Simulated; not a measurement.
## amorphous 32Ga2O3-68GeO2 (mol %): does DFT keep the structure that the potential made?

How the cell was made: 69 atoms (12 Fe, 13 Ge, 44 O) placed at random at 3.56 g/cm^3, melted at 5000 K for 10 ps at fixed volume with the Morse and Coulomb pair potential with partial charges (Pedone, Malavasi, Menziani, Cormack and Segre, J. Phys. Chem. B 110, 11780 (2006)). Quenched from 5000 K to 300 K at 20 K/ps and fixed volume, held 5 ps, then minimised at fixed cell. Then Fe was replaced by Ga and the cell scaled by 1.006 (the potential has no terms for the new elements, so the cell is a start for a DFT relaxation). It then ran for 0.32 ps of ab initio molecular dynamics with the program (PBE, PAW, plane waves); the last two thirds are averaged (106 frames, mean temperature 680 K). Composition: Ga 17.4, Ge 18.8, O 63.8 atom %, 69 atoms, 3.746 g/cm³.

The question is how far the functional moves the structure, and what X-rays and neutrons would then show.

The step of 1 fs has to resolve the fastest vibration, that of the lightest atoms and stiffest bonds. The volume is fixed, since the run is too short for a cell to find its own. One k-point, Γ, is the usual economy for a cell of this size.

The input, input.yaml:

```yaml
crystal:
  lattice:
    - [10.3277, 0.0, 0.0]
    - [0.0, 10.3277, 0.0]
    - [0.0, 0.0, 10.3277]
  atoms:
    - { symbol: Ga, position: [0.55246, 0.49285, 0.86905] }
    - { symbol: Ga, position: [0.6447, 0.56521, 0.44183] }
    - { symbol: Ga, position: [0.09502, 0.6225, 0.77124] }
    - { symbol: Ga, position: [0.53927, 0.29722, 0.6092] }
[... 63 atom lines left out ...]
    - { symbol: O, position: [0.46269, 0.58237, 0.48097] }
    - { symbol: O, position: [0.73664, 0.67002, 0.67179] }
kpoints:
  mp_grid: { grid: [1, 1, 1] }
hamiltonian:
  xc: pbe
scf:
  occupations: { method: gaussian, width: 0.05 }
output:
  forces: true
md:
  timestep: 1.0
  n_steps: 316
  ensemble: nvt_nose_hoover
  temperature: 600
  initial_velocities: maxwell_boltzmann
  seed: 2259
```

```console
$ dft run input.yaml --threads 4 --pin off --max-ram 8192MiB --backend cpu --events-out ev --progress --plain --runs-dir out
```

```text
Warning: md: disabling space-group detection — thermal motion breaks the input geometry's symmetry, so no spatial operation reduces the k-mesh or symmetrises the density; time reversal is kept, so that k and −k are [...]
Warning: RAYON_NUM_THREADS=4 ignored (pool sized by the plan → 4); use --threads N
Engine: dft, x86_64-unknown-linux-gnu
Pseudopotential: Ga, paw, valence charge 13, recommended cutoff 420 eV (normal), Ga.paw
Pseudopotential: Ge, paw, valence charge 14, recommended cutoff 420 eV (normal), Ge.paw
Pseudopotential: O, paw, valence charge 6, recommended cutoff 420 eV (normal), O.paw
Functional definition: PBE
Crystal: 69 atoms, lattice volume = 1101.567 Å³
Basis set: ecut = 420 eV, 21559 PW (Γ), exchange–correlation on 144×144×144 points (8 copies of the dense FFT grid, shifted against one another)
Bands: 370, of which v1, the nominal top of the filled ones, is band 301 counted from 1 (300 counted from 0)
k-points: 1
[... other set-up lines, SCF lines and steps between those shown are left out ...]
md step     0: t =     0.00 fs  T =   600.0 K  F+E_penalty+E_count = -126190.60198342 eV  E_kin = 5.273808 eV  conserved = -126185.32817547 eV  (9 SCF iters)
md step    31: t =    31.00 fs  T =   556.6 K  F+E_penalty+E_count = -126190.21344877 eV  E_kin = 4.892278 eV  conserved = -126185.32901814 eV  (4 SCF iters)
md step    62: t =    62.00 fs  T =   597.8 K  F+E_penalty+E_count = -126190.47107366 eV  E_kin = 5.254837 eV  conserved = -126185.32648480 eV  (4 SCF iters)
md step    93: t =    93.00 fs  T =   619.4 K  F+E_penalty+E_count = -126190.49690830 eV  E_kin = 5.444216 eV  conserved = -126185.32711944 eV  (3 SCF iters)
md step   124: t =   124.00 fs  T =   617.8 K  F+E_penalty+E_count = -126190.30823671 eV  E_kin = 5.429961 eV  conserved = -126185.32804098 eV  (3 SCF iters)
md step   155: t =   155.00 fs  T =   658.7 K  F+E_penalty+E_count = -126190.43541014 eV  E_kin = 5.790049 eV  conserved = -126185.32768196 eV  (4 SCF iters)
md step   186: t =   186.00 fs  T =   737.6 K  F+E_penalty+E_count = -126190.87243151 eV  E_kin = 6.482832 eV  conserved = -126185.32898030 eV  (4 SCF iters)
md step   217: t =   217.00 fs  T =   657.2 K  F+E_penalty+E_count = -126189.90602480 eV  E_kin = 5.776601 eV  conserved = -126185.32660950 eV  (4 SCF iters)
md step   248: t =   248.00 fs  T =   685.7 K  F+E_penalty+E_count = -126189.95241705 eV  E_kin = 6.027386 eV  conserved = -126185.32447274 eV  (3 SCF iters)
md step   279: t =   279.00 fs  T =   750.9 K  F+E_penalty+E_count = -126190.54505258 eV  E_kin = 6.600332 eV  conserved = -126185.32860604 eV  (4 SCF iters)
md step   310: t =   310.00 fs  T =   704.2 K  F+E_penalty+E_count = -126190.46774468 eV  E_kin = 6.189975 eV  conserved = -126185.32698519 eV  (9 SCF iters)
md step   316: t =   316.00 fs  T =   725.1 K  F+E_penalty+E_count = -126190.75709801 eV  E_kin = 6.373826 eV  conserved = -126185.32780683 eV  (9 SCF iters)
[... last step's energies and forces left out ...]
--- MD trajectory: 316 steps, t = 0.0 → 316.0 fs ---
  final state: T = 725.1 K   F+E_penalty+E_count = -126190.75709801 eV   E_kin = 6.373826 eV
  conserved energy: peak-to-peak 5.237e-3 eV (7.589e-5 eV/atom) over 316.0 fs
```

It took 18 min on 4 threads of Intel(R) Xeon(R) 6975P-C (Granite Rapids) (shared host), peak memory 1.7 GiB.

S(Q) is the Faber–Ziman total, Σ ci cj fi fj (Sij − 1)/⟨f⟩² + 1. Below 4 Å⁻¹ the partials are summed on the cell's own reciprocal vectors (from 0.61 Å⁻¹) and folded with a Gaussian of σ = 0.13 Å⁻¹; above it they are transforms of g(r) out to 7.0 Å, tapered over the last 40 %. The fold lowers sharp peaks, and with so few vectors their positions are good to about 0.1 Å⁻¹. X-rays take neutral-atom form factors, neutrons coherent lengths (Ga 7.288, Ge 8.185, O 5.8037 fm). G(r) = 4πrρ₀[g(r) − 1] carries the resolution of a Lorch-windowed transform up to 20 Å⁻¹. The patterns are simulated, not measured. The cell is small: beyond half the box only the part of each shell inside it is counted, and low-Q values rest on few vectors.

| pair | counted to (Å) | mean distance, DFT (Å) | neighbours, DFT |
| --- | --- | --- | --- |
| Ge–O | 2.42 | 1.81 | 4.11 |
| Ga–O | 2.72 | 1.99 | 4.63 |
| O–O | 3.52 | 2.98 | 7.96 |
| Ge–Ge | 4.00 | 3.32 | 2.46 |
| Ga–Ge | 4.04 | 3.42 | 2.98 |

Neighbours are of the second element around the first, counted to the first minimum of the DFT pair function.

```csv
Q (Å⁻¹),X-ray,neutron
1.0,-0.15,0.26
1.3,0.49,0.75
1.6,0.74,0.85
1.9,1.06,0.94
2.2,1.09,0.68
2.5,0.96,0.62
2.8,0.62,0.69
3.1,0.49,0.73
3.4,0.75,0.95
3.7,0.98,1.00
4.0,1.32,1.18
4.3,1.63,1.41
4.6,1.45,1.45
4.9,0.95,1.22
5.2,0.64,0.89
5.5,0.73,0.73
5.8,0.95,0.74
6.1,1.04,0.80
6.4,1.00,0.87
6.7,0.95,0.97
7.0,0.95,1.08
7.3,1.00,1.15
7.6,1.09,1.15
7.9,1.15,1.11
8.2,1.12,1.07
8.5,1.01,1.02
8.8,0.91,0.95
9.1,0.89,0.90
9.4,0.93,0.89
9.7,0.97,0.91
10.0,1.00,0.95
10.3,1.00,1.00
10.6,1.01,1.04
10.9,1.04,1.07
11.2,1.06,1.08
11.5,1.04,1.06
11.8,1.02,1.03
```

Maxima of G(r), r in Å (Å⁻²): X-ray: 1.83 (2.11), 3.33 (2.48), 4.65 (0.69), 5.75 (0.66); neutron: 1.83 (3.24), 3.06 (0.52), 4.38 (0.67), 5.71 (0.20).

Bonded neighbours (only these pairs count: cutoffs Ga–O 2.72 Å, Ge–O 2.42 Å): Ga: 3 3.9 %, 4 33 %, 5 57 %, 6 6.1 %; Ge: 4 89 %, 5 11 %; O: 2 53 %, 3 46 %, 4 0.9 %. Bridging oxygens per network former of four or fewer bonds: Ge: Q1 8.6 %, Q2 40 %, Q3 43 %, Q4 8.6 %. Oxygen by network formers bound (Si, B, P, Ge and Al count): none 15 %, one 49 %, two 36 %. O–Ge–O peak at 106°, Ge–O–Ge peak at 134° and O–Ga–O peak at 94°. These counts come from 15 frames.

**Reading.** Anions around each cation, with the position of the first peak: Ga 4.6 (Ga–O 1.86 Å, to 2.72 Å) and Ge 4.1 (Ge–O 1.79 Å, to 2.42 Å). The weights that differ most between the probes (X-ray, neutron): O–O 0.10 and 0.32, Ga–Ge 0.24 and 0.09 and Ge–Ge 0.13 and 0.06. So short a run can't rebuild the bonding pattern of the start.

[Logs are printed without paths, hosts, clocks, repeated set-up lines and the standing remarks that a program may print on its own settings, such as how far it seeks lower states.]
